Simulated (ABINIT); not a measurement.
BaH2 (P6_3/mmc), treated twice.

Symmetry: P6_3/mmc, No. 194, hexagonal system. Conventional cell: a = 4.462 Å, b = 4.462 Å, c = 6.055 Å, α = 90.00°, β = 90.00°, γ = 120.00°. Nearest to Ba lie 11 H at 2.58 to 3.03 Å. Nearest to H lie 5 Ba at 2.58 to 3.03 Å and 6 H at 2.99 Å. Nearest to H lie 6 Ba at 2.99 Å and 8 H at 2.99 to 3.03 Å. Farther neighbours are not listed.

```xyz
6
Lattice="4.4620 0.0000 0.0000 -2.2310 3.8642 0.0000 0.0000 0.0000 6.0553" Properties=species:S:1:pos:R:3 pbc="T T T"
Ba    2.2310    1.2881    4.5415
Ba    0.0000    2.5762    1.5138
H     0.0000    2.5762    4.5415
H     2.2310    1.2881    1.5138
H     0.0000    0.0000    3.0276
H     0.0000    0.0000    0.0000
```

The cell and positions are those that the Materials Project relaxed with its own functionals (PBE, PBE+U or r2SCAN), kept fixed. Spin-orbit coupling is left out unless a run names it.

The first (ABINIT, G0W0 on PBEsol, norm-conserving files, 3×3×2 mesh, 285 bands, screening to 163.3 eV, Godby-Needs plasmon pole) moved the gap on the mesh from 1.47 eV to 3.04 eV.

Q: What gap does the second give (ABINIT, evGW on PBEsol, norm-conserving files, 3×3×2 mesh, 285 bands, screening to 163.3 eV, Godby-Needs plasmon pole, carried to self-consistency)?

3.66 eV, that is +0.62 eV from the first. Updating W too weakens the screening and widens the gap further.

The 3×3×2 mesh is coarse for this cell, which bears on the long-range parts of exchange and screening.

In the updated screening the q = 0 part is built from Kohn-Sham bands under a rigid shift, the other q from the quasiparticle levels.

Measured cost of this study's runs, whether or not they are used above (ABINIT, PBEsol, BaH2, 6 atoms, cutoff 32 Ha), all on 8 MPI ranks of Arm Neoverse N1, shared host:

| run | k-mesh | bands | screening cutoff | frequencies | runs | wall time |
| --- | --- | --- | --- | --- | --- | --- |
| SCF | 6×6×4 | – | – | – | 1 | 26 s |
| states at fixed density | 3×3×2 | 313 | – | – | 1 | 3.1 min |
| screening | 3×3×2 | 285 | 6 Ha | plasmon pole | 1 | 96 s |
| G0W0 self-energy | 3×3×2 | 285 | 6 Ha | plasmon pole | 1 | 46 s |
| screening, one cycle | 3×3×2 | 285 | 6 Ha | plasmon pole | 6 | 23 to 82 s each |
| evGW self-energy, one cycle | 3×3×2 | 285 | 6 Ha | plasmon pole | 3 | 6.6 min each |

Each time is that of one step. Some steps read the files of earlier runs, which need not all be listed here.

[Paths, hosts, dates, memory and timing lines, banners, echoed tables and standing remarks are left out of the program output.]

[Logs are printed without paths, hosts, clocks, repeated set-up lines and the standing remarks that a program may print on its own settings, such as how far it seeks lower states.]

[Runs of the session that timed out or met a known fault of the program may be left out.]

[Hosts, paths, dates, database ids (printed as entryN), source tags and the programs' standing remarks are cut or masked in the printed files.]

[G0W0 gaps are taken among the corrected bands and points alone; a level outside them can change the order at an edge.]

[Where the unnamed code stands beside ABINIT at settings called matched, ABINIT's density can come from a denser mesh and the files from another edition; pairs whose starting gaps differed by over 0.03 eV were left out, so agreement reads better than it is.]
